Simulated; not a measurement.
# Charge state −1 of Ga_B in GaBO3 (R-3c)

Aim: the structure, spin and electronic states of Ga_B in GaBO3 (R-3c) with charge −1. The model is a cell of 80 host atoms with 1 B taken out and 1 Ga put in.

Program: an electronic-structure code. Level of theory: plane-wave PAW DFT, PBEsol; relaxation and single points of a defect supercell at fixed charge in a uniform background. Results are calculated unless marked as measured.

### 1. Set-up

The cell holds 80 atoms: 17 Ga, 15 B and 48 O. Its edges and angles: a = 10.832 Å, b = 10.832 Å, c = 10.832 Å, α = 50.1°, β = 50.1°, γ = 50.1°. It derives from GaBO3 (space group R-3c). Nearest the centre at fractional (0.625, 0.625, 0.125): Ga63 at 0.00 Å, O46 at 1.38 Å, O25 at 1.38 Å, O77 at 1.38 Å, O70 at 2.86 Å, O68 at 2.86 Å, O69 at 2.86 Å, O49 at 2.86 Å. The cell carries charge −1.

Known beforehand: the electronic dielectric constant, (3.90, 3.90, 3.48), and the static one, (10.39, 10.39, 11.08), from a response run on this crystal (DFPT, PBEsol) at that run's own cell.

The cell's shortest repeat is 9.2 Å.

The run is spin-polarised, with the moment locked to 1 μB.

### 2. Relaxing the atoms, PBEsol

Each atom starts 0.05 Å or so off its site in a random direction: a symmetric start keeps its symmetry, and would miss off-centre moves and Jahn–Teller distortions. Forces are taken at one point at (¼, ¼, ¼). The cell holds 1 electron more than the neutral one, with a uniform background that keeps it neutral on the whole. The electron count is odd, so at least one spin is unpaired; this run locks the moment at 1 μB.

qm1_M1.relax/input.yaml reads:

```yaml
crystal:
  lattice:
    - [4.58490462, 2.64709591, 9.44984534]
    - [-4.58490462, 2.64709591, 9.44984534]
    - [0.0, -5.29419183, 9.44984534]
  atoms:
    - { symbol: Ga, position: [0.25, 0.25, 0.25] }
    - { symbol: Ga, position: [0.0, 0.0, 0.0] }
    - { symbol: B, position: [0.125, 0.125, 0.125] }
    - { symbol: B, position: [0.375, 0.375, 0.375] }
    - { symbol: O, position: [0.47446154, 0.27553846, 0.125] }
    - { symbol: O, position: [0.125, 0.47446154, 0.27553846] }
    - { symbol: O, position: [0.27553846, 0.125, 0.47446154] }
    - { symbol: O, position: [0.375, 0.02553846, 0.22446154] }
    - { symbol: O, position: [0.22446154, 0.375, 0.02553846] }
    - { symbol: O, position: [0.02553846, 0.22446154, 0.375] }
    - { symbol: Ga, position: [0.25, 0.25, 0.75] }
    - { symbol: Ga, position: [0.0, 0.0, 0.5] }
    - { symbol: B, position: [0.125, 0.125, 0.625] }
    - { symbol: B, position: [0.375, 0.375, 0.875] }
    - { symbol: O, position: [0.47446154, 0.27553846, 0.625] }
    - { symbol: O, position: [0.125, 0.47446154, 0.77553846] }
    - { symbol: O, position: [0.27553846, 0.125, 0.97446154] }
    - { symbol: O, position: [0.375, 0.02553846, 0.72446154] }
    - { symbol: O, position: [0.22446154, 0.375, 0.52553846] }
    - { symbol: O, position: [0.02553846, 0.22446154, 0.875] }
    - { symbol: Ga, position: [0.25, 0.75, 0.25] }
    - { symbol: Ga, position: [0.0, 0.5, 0.0] }
    - { symbol: B, position: [0.125, 0.625, 0.125] }
    - { symbol: B, position: [0.375, 0.875, 0.375] }
    - { symbol: O, position: [0.47446154, 0.77553846, 0.125] }
    - { symbol: O, position: [0.125, 0.97446154, 0.27553846] }
    - { symbol: O, position: [0.27553846, 0.625, 0.47446154] }
    - { symbol: O, position: [0.375, 0.52553846, 0.22446154] }
    - { symbol: O, position: [0.22446154, 0.875, 0.02553846] }
    - { symbol: O, position: [0.02553846, 0.72446154, 0.375] }
    - { symbol: Ga, position: [0.25, 0.75, 0.75] }
    - { symbol: Ga, position: [0.0, 0.5, 0.5] }
    - { symbol: B, position: [0.125, 0.625, 0.625] }
    - { symbol: B, position: [0.375, 0.875, 0.875] }
    - { symbol: O, position: [0.47446154, 0.77553846, 0.625] }
    - { symbol: O, position: [0.125, 0.97446154, 0.77553846] }
    - { symbol: O, position: [0.27553846, 0.625, 0.97446154] }
    - { symbol: O, position: [0.375, 0.52553846, 0.72446154] }
    - { symbol: O, position: [0.22446154, 0.875, 0.52553846] }
    - { symbol: O, position: [0.02553846, 0.72446154, 0.875] }
    - { symbol: Ga, position: [0.75, 0.25, 0.25] }
    - { symbol: Ga, position: [0.5, 0.0, 0.0] }
    - { symbol: B, position: [0.625, 0.125, 0.125] }
    - { symbol: B, position: [0.875, 0.375, 0.375] }
    - { symbol: O, position: [0.97446154, 0.27553846, 0.125] }
    - { symbol: O, position: [0.625, 0.47446154, 0.27553846] }
    - { symbol: O, position: [0.77553846, 0.125, 0.47446154] }
    - { symbol: O, position: [0.875, 0.02553846, 0.22446154] }
    - { symbol: O, position: [0.72446154, 0.375, 0.02553846] }
    - { symbol: O, position: [0.52553846, 0.22446154, 0.375] }
    - { symbol: Ga, position: [0.75, 0.25, 0.75] }
    - { symbol: Ga, position: [0.5, 0.0, 0.5] }
    - { symbol: B, position: [0.625, 0.125, 0.625] }
    - { symbol: B, position: [0.875, 0.375, 0.875] }
    - { symbol: O, position: [0.97446154, 0.27553846, 0.625] }
    - { symbol: O, position: [0.625, 0.47446154, 0.77553846] }
    - { symbol: O, position: [0.77553846, 0.125, 0.97446154] }
    - { symbol: O, position: [0.875, 0.02553846, 0.72446154] }
    - { symbol: O, position: [0.72446154, 0.375, 0.52553846] }
    - { symbol: O, position: [0.52553846, 0.22446154, 0.875] }
    - { symbol: Ga, position: [0.75, 0.75, 0.25] }
    - { symbol: Ga, position: [0.5, 0.5, 0.0] }
    - { symbol: Ga, position: [0.625, 0.625, 0.125] }
    - { symbol: B, position: [0.875, 0.875, 0.375] }
    - { symbol: O, position: [0.97446154, 0.77553846, 0.125] }
    - { symbol: O, position: [0.625, 0.97446154, 0.27553846] }
    - { symbol: O, position: [0.77553846, 0.625, 0.47446154] }
    - { symbol: O, position: [0.875, 0.52553846, 0.22446154] }
    - { symbol: O, position: [0.72446154, 0.875, 0.02553846] }
    - { symbol: O, position: [0.52553846, 0.72446154, 0.375] }
    - { symbol: Ga, position: [0.75, 0.75, 0.75] }
    - { symbol: Ga, position: [0.5, 0.5, 0.5] }
    - { symbol: B, position: [0.625, 0.625, 0.625] }
    - { symbol: B, position: [0.875, 0.875, 0.875] }
    - { symbol: O, position: [0.97446154, 0.77553846, 0.625] }
    - { symbol: O, position: [0.625, 0.97446154, 0.77553846] }
    - { symbol: O, position: [0.77553846, 0.625, 0.97446154] }
    - { symbol: O, position: [0.875, 0.52553846, 0.72446154] }
    - { symbol: O, position: [0.72446154, 0.875, 0.52553846] }
    - { symbol: O, position: [0.52553846, 0.72446154, 0.875] }
  host:
    repeats: [2, 2, 2]
    atoms:
      - { symbol: Ga, position: [0.5, 0.5, 0.5] }
      - { symbol: Ga, position: [0.0, 0.0, 0.0] }
      # ... 8 more atoms of the perfect host
total_charge: -1
basis:
  ecutwfc: 420
  xc_grid: 2
hamiltonian:
  xc: pbesol
kpoints:
  mp_grid: { grid: [1, 1, 1], shift: [0.25, 0.25, 0.25] }
magnetization:
  spin_polarized: true
  initial_magnetization: 1
  spin_locking: { lock_magnetization: hard }
scf:
  occupations: { method: fixed }
  max_iter: 100
output:
  forces: true
  charged_corrections:
    epsilon: [3.9, 3.9, 3.48]
    static_epsilon: [10.39, 10.39, 11.08]
    defect_position: [0.625, 0.625, 0.125]
relax:
  f_tol: 0.02
  max_steps: 80
  random_displacement: { amplitude: 0.05, seed: 7138 }
checkpoint:
  write: "../qm1_M1.relax.run"
  compress: false
  write_wavefunctions: true
  write_every: 100000
```

On the command line:

```console
$ dft run input.yaml --threads 4 --pin off --max-ram 7536MiB --backend cpu --events-out ev --progress --plain --runs-dir out
```

Numbers of over 12 decimals in the logs are rounded to 6 here.

Log:

```text
[... repeated set-up lines and file paths are left out, and long positions are rounded to six places ...]
Engine: dft, aarch64-unknown-linux-gnu
Pseudopotentials: kind: paw
Pseudopotential: Ga, paw, valence charge 13, recommended cutoff 420 eV (normal), Ga.paw
Pseudopotential: B, paw, valence charge 3, recommended cutoff 420 eV (normal), B.paw
Pseudopotential: O, paw, valence charge 6, recommended cutoff 420 eV (normal), O.paw
Functional definition: PBEsol
  exchange = pbesol_x
  correlation = pbesol_c
Crystal: 80 atoms, lattice volume = 688.139 Å³
Basis set: ecut = 420 eV, 13447 PW (Γ), exchange–correlation on 150×150×150 points (8 copies of the dense FFT grid, shifted against one another)
Bands: 358, of which v1, the nominal top of the filled ones, is band 278 counted from 1 (277 counted from 0)
Symmetry: 1 space group operations
k-points: 1
Non-local potential: Ga, projectors of the file, l = 0: 2, l = 1: 2, l = 2: 3, l = 3: 1
Non-local potential: B, projectors of the file, l = 0: 2, l = 1: 2, l = 2: 1
Non-local potential: O, projectors of the file, l = 0: 2, l = 1: 2, l = 2: 1
PAW form: soft (Blöchl's): semilocal exchange-correlation on the pseudo side does not see the compensation charge
PAW frozen core: Ga, regenerated for the run's functional, and the local potential with it (the file was generated under x = pbe(κ = 0.804, μ = 0.219515), c = pbe(β = 0.066725))
PAW frozen core: B, regenerated for the run's functional, and the local potential with it (the file was generated under x = pbe(κ = 0.804, μ = 0.219515), c = pbe(β = 0.066725))
PAW frozen core: O, regenerated for the run's functional, and the local potential with it (the file was generated under x = pbe(κ = 0.804, μ = 0.219515), c = pbe(β = 0.066725))
PAW one-centre angular grid: Ga, 590 points (default); XC on 64 Gauss nodes
PAW one-centre angular grid: B, 110 points (default); XC on 64 Gauss nodes
PAW one-centre angular grid: O, 110 points (default); XC on 64 Gauss nodes
Initial density: superposition of atomic densities (chi_scale 0.1, normalization cell, long waves kept (reshape's long-wave potential 0.38 eV rms))
Starting moments: Σ|m| = 1 μB on 80 of 80 sites
Initial wavefunctions: pseudopotential atomic-orbital guess
Functional: x = pbesol(κ = 0.804, μ = 0.123457), c = pbesol(β = 0.046)
SCF iter   1: F=—  HF=-92888.433497 eV  |F-HF|=—  |Δ(HF+E_count)|=         —  Δρ=6.45e-2 (↑6.22e-2 ↓6.45e-2)  dr2=6.79e1  dr2_m=2.25e-2  M=1.000 μB ∫|m|=1.073 μB  β_m=0.30  ethr=3.10e-3  ⟨swp⟩=5.0  Hψ=2290  notcnv=0  defer=154
preconditioner: auto → Resta (q_TF=auto, 2.632 Å⁻¹)  ε∞=3.9  [insulator: Δε(μ)=0.838 eV  Ē_g=19.545 eV  n_scr=210 (ndim 8)  ℏωp=33.3 eV  f_vac=0.000  ε∞_Penn≈3.9]
spin=Collinear: Resta preconditioning applied to the charge; magnetization (m = ρ↑ − ρ↓) channel mixes plain (no charge-response kernel on spin).
SCF iter   2: F=—  HF=-92873.514729 eV  |F-HF|=—  |Δ(HF+E_count)|=    1.49e1  Δρ=4.05e-2 (↑3.87e-2 ↓4.05e-2)  dr2=2.55e1  dr2_m=1.05e-2  M=1.000 μB ∫|m|=1.082 μB  β_m=0.51  ethr=3.10e-3  ⟨swp⟩=2.0  Hψ=1312  notcnv=0  defer=146
SCF iter   3: F=—  HF=-92864.977197 eV  |F-HF|=—  |Δ(HF+E_count)|=    8.54e0  Δρ=1.08e-2 (↑1.04e-2 ↓1.08e-2)  dr2=1.92e0  dr2_m=1.12e-3  M=1.000 μB ∫|m|=1.110 μB  β_m=0.62  ethr=3.10e-3  ⟨swp⟩=3.0  Hψ=1149  notcnv=0  defer=154
SCF iter   4: F=—  HF=-92864.439945 eV  |F-HF|=—  |Δ(HF+E_count)|=   5.37e-1  Δρ=2.29e-3 (↑2.29e-3 ↓2.27e-3)  dr2=1.07e-1  dr2_m=8.06e-5  M=1.000 μB ∫|m|=1.129 μB  β_m=0.72  ethr=3.46e-4  ⟨swp⟩=2.0  Hψ=1200  notcnv=0  defer=154
SCF iter   5: F=—  HF=-92864.479966 eV  |F-HF|=—  |Δ(HF+E_count)|=   4.00e-2  Δρ=1.05e-3 (↑1.05e-3 ↓1.04e-3)  dr2=2.35e-2  dr2_m=1.49e-5  M=1.000 μB ∫|m|=1.132 μB  β_m=0.71  ethr=1.92e-5  ⟨swp⟩=2.5  Hψ=1126  notcnv=0  defer=157
SCF iter   6: F=—  HF=-92864.477044 eV  |F-HF|=—  |Δ(HF+E_count)|=   2.92e-3  Δρ=2.24e-4 (↑2.19e-4 ↓2.24e-4)  dr2=9.87e-4  dr2_m=8.67e-7  M=1.000 μB ∫|m|=1.133 μB  β_m=0.82  ethr=4.24e-6  ⟨swp⟩=2.5  Hψ=1126  notcnv=0  defer=157
SCF iter   7: F=—  HF=-92864.478532 eV  |F-HF|=—  |Δ(HF+E_count)|=   1.49e-3  Δρ=1.22e-4 (↑1.22e-4 ↓1.17e-4)  dr2=2.67e-4  dr2_m=2.67e-7  M=1.000 μB ∫|m|=1.133 μB  β_m=0.74  ethr=1.78e-7  ⟨swp⟩=2.0  Hψ=1273  notcnv=0  defer=157
SCF iter   8: F=—  HF=-92864.478498 eV  |F-HF|=—  |Δ(HF+E_count)|=   3.44e-5  Δρ=3.59e-5 (↑3.58e-5 ↓3.59e-5)  dr2=2.57e-5  dr2_m=2.07e-8  M=1.000 μB ∫|m|=1.133 μB  β_m=0.77  ethr=4.81e-8  ⟨swp⟩=3.0  Hψ=1123  notcnv=0  defer=157
SCF iter   9: F=-92864.478514 eV  HF=-92864.478515 eV  |F-HF|=7.22e-7  |Δ(HF+E_count)|=   1.71e-5  Δρ=1.32e-5 (↑1.29e-5 ↓1.32e-5)  dr2=3.54e-6  dr2_m=2.45e-9  M=1.000 μB ∫|m|=1.133 μB  ethr=1.80e-9  ⟨swp⟩=4.0  Hψ=2389  notcnv=0
SCF 1 converged in 9 iterations: F = -92864.478514 eV  dr2 = 3.54e-6
  greatest PAW one-centre occupation: 0.999 electrons in one spin orbital (limit 2), on the Ga atom at site 62 (counted from 0), in its partial waves of l = 2
relax step   1: F+E_penalty+E_count = -92864.47851394 eV  Δ(F+E_penalty+E_count) = +0.000e0 eV  max|allowed force component| = 3.901e1 eV/Å  Δτ_max = 0.0000 Å  (9 SCF iters, dr2 threshold 1.00e-5 eV, accepted)
[... the SCF cycles and remarks between the steps are left out from here to the last step ...]
relax step   2: F+E_penalty+E_count = -92878.61623749 eV  Δ(F+E_penalty+E_count) = -1.414e1 eV  max|allowed force component| = 1.064e1 eV/Å  Δτ_max = 0.1953 Å  (7 SCF iters, dr2 threshold 1.00e-4 eV, accepted)
relax step   3: F+E_penalty+E_count = -92881.67008810 eV  Δ(F+E_penalty+E_count) = -3.054e0 eV  max|allowed force component| = 2.034e0 eV/Å  Δτ_max = 0.2000 Å  (7 SCF iters, dr2 threshold 1.00e-4 eV, accepted)
relax step   4: F+E_penalty+E_count = -92881.97271661 eV  Δ(F+E_penalty+E_count) = -3.026e-1 eV  max|allowed force component| = 5.715e-1 eV/Å  Δτ_max = 0.2000 Å  (6 SCF iters, dr2 threshold 1.00e-4 eV, accepted)
relax step   5: F+E_penalty+E_count = -92882.08724791 eV  Δ(F+E_penalty+E_count) = -1.145e-1 eV  max|allowed force component| = 4.580e-1 eV/Å  Δτ_max = 0.2000 Å  (6 SCF iters, dr2 threshold 2.04e-5 eV, accepted)
relax step   6: F+E_penalty+E_count = -92882.11861917 eV  Δ(F+E_penalty+E_count) = -3.137e-2 eV  max|allowed force component| = 2.236e-1 eV/Å  Δτ_max = 0.0312 Å  (5 SCF iters, dr2 threshold 1.66e-5 eV, accepted)
relax step   7: F+E_penalty+E_count = -92882.13534934 eV  Δ(F+E_penalty+E_count) = -1.673e-2 eV  max|allowed force component| = 2.366e-2 eV/Å  Δτ_max = 0.0528 Å  (5 SCF iters, dr2 threshold 1.19e-5 eV, accepted)
SCF iter   1: F=—  HF=-92882.134577 eV  |F-HF|=—  |Δ(HF+E_count)|=         —  Δρ=2.08e-4 (↑1.95e-4 ↓2.08e-4)  dr2=3.85e-4  dr2_m=7.60e-7  M=1.000 μB ∫|m|=1.130 μB  β_m=0.30  ethr=9.20e-7  ⟨swp⟩=4.0  Hψ=1465  notcnv=0  defer=157
SCF iter   2: F=—  HF=-92882.134495 eV  |F-HF|=—  |Δ(HF+E_count)|=   8.25e-5  Δρ=1.44e-4 (↑1.35e-4 ↓1.44e-4)  dr2=1.81e-4  dr2_m=3.96e-7  M=1.000 μB ∫|m|=1.130 μB  β_m=0.61  ethr=6.93e-8  ⟨swp⟩=2.0  Hψ=748  notcnv=0  defer=150
SCF iter   3: F=—  HF=-92882.134444 eV  |F-HF|=—  |Δ(HF+E_count)|=   5.08e-5  Δρ=1.35e-5 (↑1.33e-5 ↓1.35e-5)  dr2=3.25e-6  dr2_m=7.29e-9  M=1.000 μB ∫|m|=1.130 μB  β_m=0.62  ethr=3.26e-8  ⟨swp⟩=2.0  Hψ=991  notcnv=0  defer=150
SCF iter   4: F=—  HF=-92882.135559 eV  |F-HF|=—  |Δ(HF+E_count)|=   1.11e-3  Δρ=5.99e-6 (↑5.99e-6 ↓5.97e-6)  dr2=7.82e-7  dr2_m=1.59e-9  M=1.000 μB ∫|m|=1.130 μB  β_m=0.76  ethr=5.85e-10  ⟨swp⟩=2.0  Hψ=1085  notcnv=0  defer=150
SCF iter   5: F=—  HF=-92882.135559 eV  |F-HF|=—  |Δ(HF+E_count)|=   2.49e-7  Δρ=3.21e-6 (↑3.21e-6 ↓3.19e-6)  dr2=2.14e-7  dr2_m=3.29e-10  M=1.000 μB ∫|m|=1.130 μB  β_m=0.70  ethr=1.41e-10  ⟨swp⟩=2.0  Hψ=1031  notcnv=0  defer=150
SCF iter   6: F=-92882.135559 eV  HF=-92882.135559 eV  |F-HF|=4.48e-9  |Δ(HF+E_count)|=   3.57e-8  Δρ=1.18e-6 (↑1.18e-6 ↓1.16e-6)  dr2=2.11e-8  dr2_m=3.26e-11  M=1.000 μB ∫|m|=1.130 μB  ethr=1.80e-11  ⟨swp⟩=3.5  Hψ=1815  notcnv=0
SCF 8 converged in 6 iterations: F = -92882.135559 eV  dr2 = 2.11e-8
relax step   8: F+E_penalty+E_count = -92882.13555943 eV  Δ(F+E_penalty+E_count) = -2.101e-4 eV  max|allowed force component| = 3.218e-3 eV/Å  Δτ_max = 0.0030 Å  (6 SCF iters, accepted)
NSCF: frozen V_eff on 1 k-points
the band table was solved once a step of the walk had ended and its energy, with any forces and stress, was formed, with the checks that follow a solve (2974 applications of the Hamiltonian). They found nothing against the state; [...]
SCF converged after 6 iterations
Stability checked in part: among states of this total moment the steps that led to this state did not find it unstable. No probe was made; neither looks for a lower state of another moment (fixed_total_moment; see scf.lower_state_search)
Magnetization: 1.0000 μB (278.0000 up, 277.0000 down)
Absolute magnetization: 1.0383 μB (∫|ρ↑−ρ↓|, with the PAW one-centre terms)
Spin contamination: 0.0001 ħ² per cell (⟨S²⟩ above its minimum at these occupations)
Per-site moments (μB) at R_I (Å): [(0.011248, 0.811602), (0.011149, 0.812779), (0.00162133, 0.565071), [... 77 left out ...]
Free energy (F): -92882.135559 eV
Harris-Foulkes:  -92882.135559 eV  (|F-HF|=4.48e-9)
Internal energy: -92882.135559 eV  (E = F + TS)
E sigma→0 (E₀):  -92882.135559 eV
Fermi energy:    12.009656 (↑ 12.009656, ↓ 8.089209) eV
--- Per-component energies (eV) ---
  E_band       = -467.583418
  E_kinetic    = 11215.743341
  E_local      = -46004.827737  (includes V_loc(G=0)·N_el)
  E_nonlocal   = 9911.693231
  E_hartree    = 19763.814134
  E_xc         = -5120.269066
  E_vxc        = -6028.196148  (∫ρ·V_xc dr)
  E_paw        = -41799.724318  (= ΣΔE_a)
  E_vpaw       = -9089.745072  (= ΣTr[D̂ρ^β])
  E_aug_tail   = 0.118693  (compensation charges beyond the density's cutoff)
  E_ewald      = -40865.268944
  E_core_change = 16.585107  (= ΣΔE_core)
  E_smearing   = -0.000000  (= −TS)
  E_closure    = 0.000000  (closes the sum)
  E_deformation_potential = -17.319082  (in the stress; not in F)
  Σ components = -92882.135559   (vs F -92882.135559, Δ=0.00e0)
--- Forces (eV/Å), atoms counted from 1 ---
  atom   1  Ga    -0.00002755     0.00017139    -0.00202531
  atom   2  Ga    -0.00013278    -0.00011040    -0.00142116
  [... 22 atoms left out ...]
  atom  25  O     -0.00065173    -0.00133777    -0.00278202
  [... 2 atoms left out ...]
  atom  28  O     -0.00000415    -0.00205563     0.00044464
  [... 17 atoms left out ...]
  atom  46  O      0.00211890    -0.00048045    -0.00224347
  [... 2 atoms left out ...]
  atom  49  O      0.00129481     0.00084280     0.00113199
  [... 13 atoms left out ...]
  atom  63  Ga     0.00006119    -0.00021980    -0.00043541
  [... 4 atoms left out ...]
  atom  68  O     -0.00014202     0.00019518    -0.00018029
  atom  69  O     -0.00031952    -0.00044691    -0.00011711
  atom  70  O      0.00017401    -0.00000669    -0.00046060
  [... 6 atoms left out ...]
  atom  77  O     -0.00053918     0.00169344    -0.00321781
  [... 2 atoms left out ...]
  atom  80  O     -0.00147055     0.00039880     0.00109541
  max |Σ_I F_I| component: 1.50e-5 eV/Å
--- Charged-cell corrections in eV (Makov–Payne, q = -1.000 e, ε = [10.390, 10.390, 11.080]) ---
  F (periodic)     = -92882.135559  (uncorrected; the corrections below are reported, never added to it)
  E_corr1          = +0.220341  (monopole, q²α_M/2ε̄L, of the cell on which ε is isotropic)
  F Makov-Payne    = -92881.915219  (F + E_corr1; no measured alignment; for a localised charge, not one spread in a band: unchecked)
  no potential alignment in this run, which stands beside a crystal: run the host's input off dft write-host-input, and read the two finished runs by dft place-levels (neither reads a slab, a wire or a sheet, whose cell leaves a vacuum)
--- Band table (eV) ---
  k-point 0 ↑: bands = ["-12.1799", "-11.8177", "-11.3583", "-11.3045", [... 350 left out ...] "20.7176", "20.7785", "20.8239", "20.9434"]
  k-point 0 ↓: bands = ["-12.1668", "-11.8057", "-11.3460", "-11.2932", [... 350 left out ...] "20.7524", "20.8150", "20.8603", "20.9800"]
--- Relaxed structure (8 steps of the walk, 8 accepted, 0 SCFs on fresh bases) ---
  F+E_penalty+E_count = -92882.13555943 eV   max|allowed force component| = 3.218e-3 eV/Å
  atoms:
    - { symbol: Ga, position: [0.248326, 0.250653, 0.249384] }
    - { symbol: Ga, position: [-0.000205, 0.001850, -0.003122] }
    [... 22 atoms left out ...]
    - { symbol: O, position: [0.440592, 0.801344, 0.133575] }
    [... 2 atoms left out ...]
    - { symbol: O, position: [0.385793, 0.527064, 0.221162] }
    [... 17 atoms left out ...]
    - { symbol: O, position: [0.633396, 0.441149, 0.300956] }
    [... 2 atoms left out ...]
    - { symbol: O, position: [0.720989, 0.386346, 0.026679] }
    [... 13 atoms left out ...]
    - { symbol: Ga, position: [0.599234, 0.599792, 0.099402] }
    [... 4 atoms left out ...]
    - { symbol: O, position: [0.875633, 0.526757, 0.224124] }
    - { symbol: O, position: [0.723953, 0.876189, 0.026375] }
    - { symbol: O, position: [0.526205, 0.724509, 0.375808] }
    [... 6 atoms left out ...]
    - { symbol: O, position: [0.800784, 0.633967, 0.940771] }
    [... 2 atoms left out ...]
    - { symbol: O, position: [0.526509, 0.721545, 0.885960] }
```

Wall time 2.9 min (4 threads of Arm Neoverse V2, shared host); peak memory 3 GiB.

Relaxation path:

| step | energy less that of the first step (eV) | largest force component (eV/Å) |
| --- | --- | --- |
| 1 | 0.0000 | 39.0117 |
| 2 | -14.1377 | 10.6437 |
| 3 | -17.1916 | 2.0342 |
| 4 | -17.4942 | 0.5715 |
| 5 | -17.6087 | 0.4580 |
| 6 | -17.6401 | 0.2236 |
| 7 | -17.6568 | 0.0237 |
| 8 | -17.6570 | 0.0032 |

The atoms that moved most (Å, from the sites as typed, ahead of the random displacement, the mean shift of all atoms taken out):

| atom | dx | dy | dz | length |
| --- | --- | --- | --- | --- |
| Ga63 | 0.000 | 0.000 | -0.722 | 0.722 |
| O25 | -0.271 | -0.067 | 0.007 | 0.279 |
| O77 | 0.077 | 0.268 | 0.007 | 0.279 |
| O46 | 0.194 | -0.201 | 0.007 | 0.279 |
| Ga41 | 0.102 | -0.121 | 0.059 | 0.169 |
| Ga71 | 0.054 | 0.149 | 0.060 | 0.169 |
| Ga21 | -0.156 | -0.028 | 0.059 | 0.169 |
| O75 | 0.050 | 0.104 | 0.026 | 0.118 |

The largest force component ends at 0.0032 eV/Å, within the tolerance of 0.02 eV/Å. The energy fell by 17.66 eV, counted from the randomly displaced start.

Neighbours of Ga63 at the end:

| atom | distance (Å) |
| --- | --- |
| O46 | 1.806 |
| O77 | 1.806 |
| O25 | 1.806 |
| O28 | 2.190 |
| O80 | 2.190 |
| O49 | 2.190 |
| Ga71 | 2.825 |
| Ga21 | 2.825 |
| Ga41 | 2.825 |

[end of part 1 of 2]

[Logs are printed without paths, hosts, clocks, repeated set-up lines and the standing remarks that a program may print on its own settings, such as how far it seeks lower states.]

[Hosts, paths, dates, database ids (printed as entryN), source tags and the programs' standing remarks are cut or masked in the printed files.]

[A defect's name tells the site on which it was built; relaxed atoms can leave that site.]

[For some hosts the program warned that the k-mesh of the response run may be too coarse for force constants and the static dielectric constant; such warnings are not shown here.]
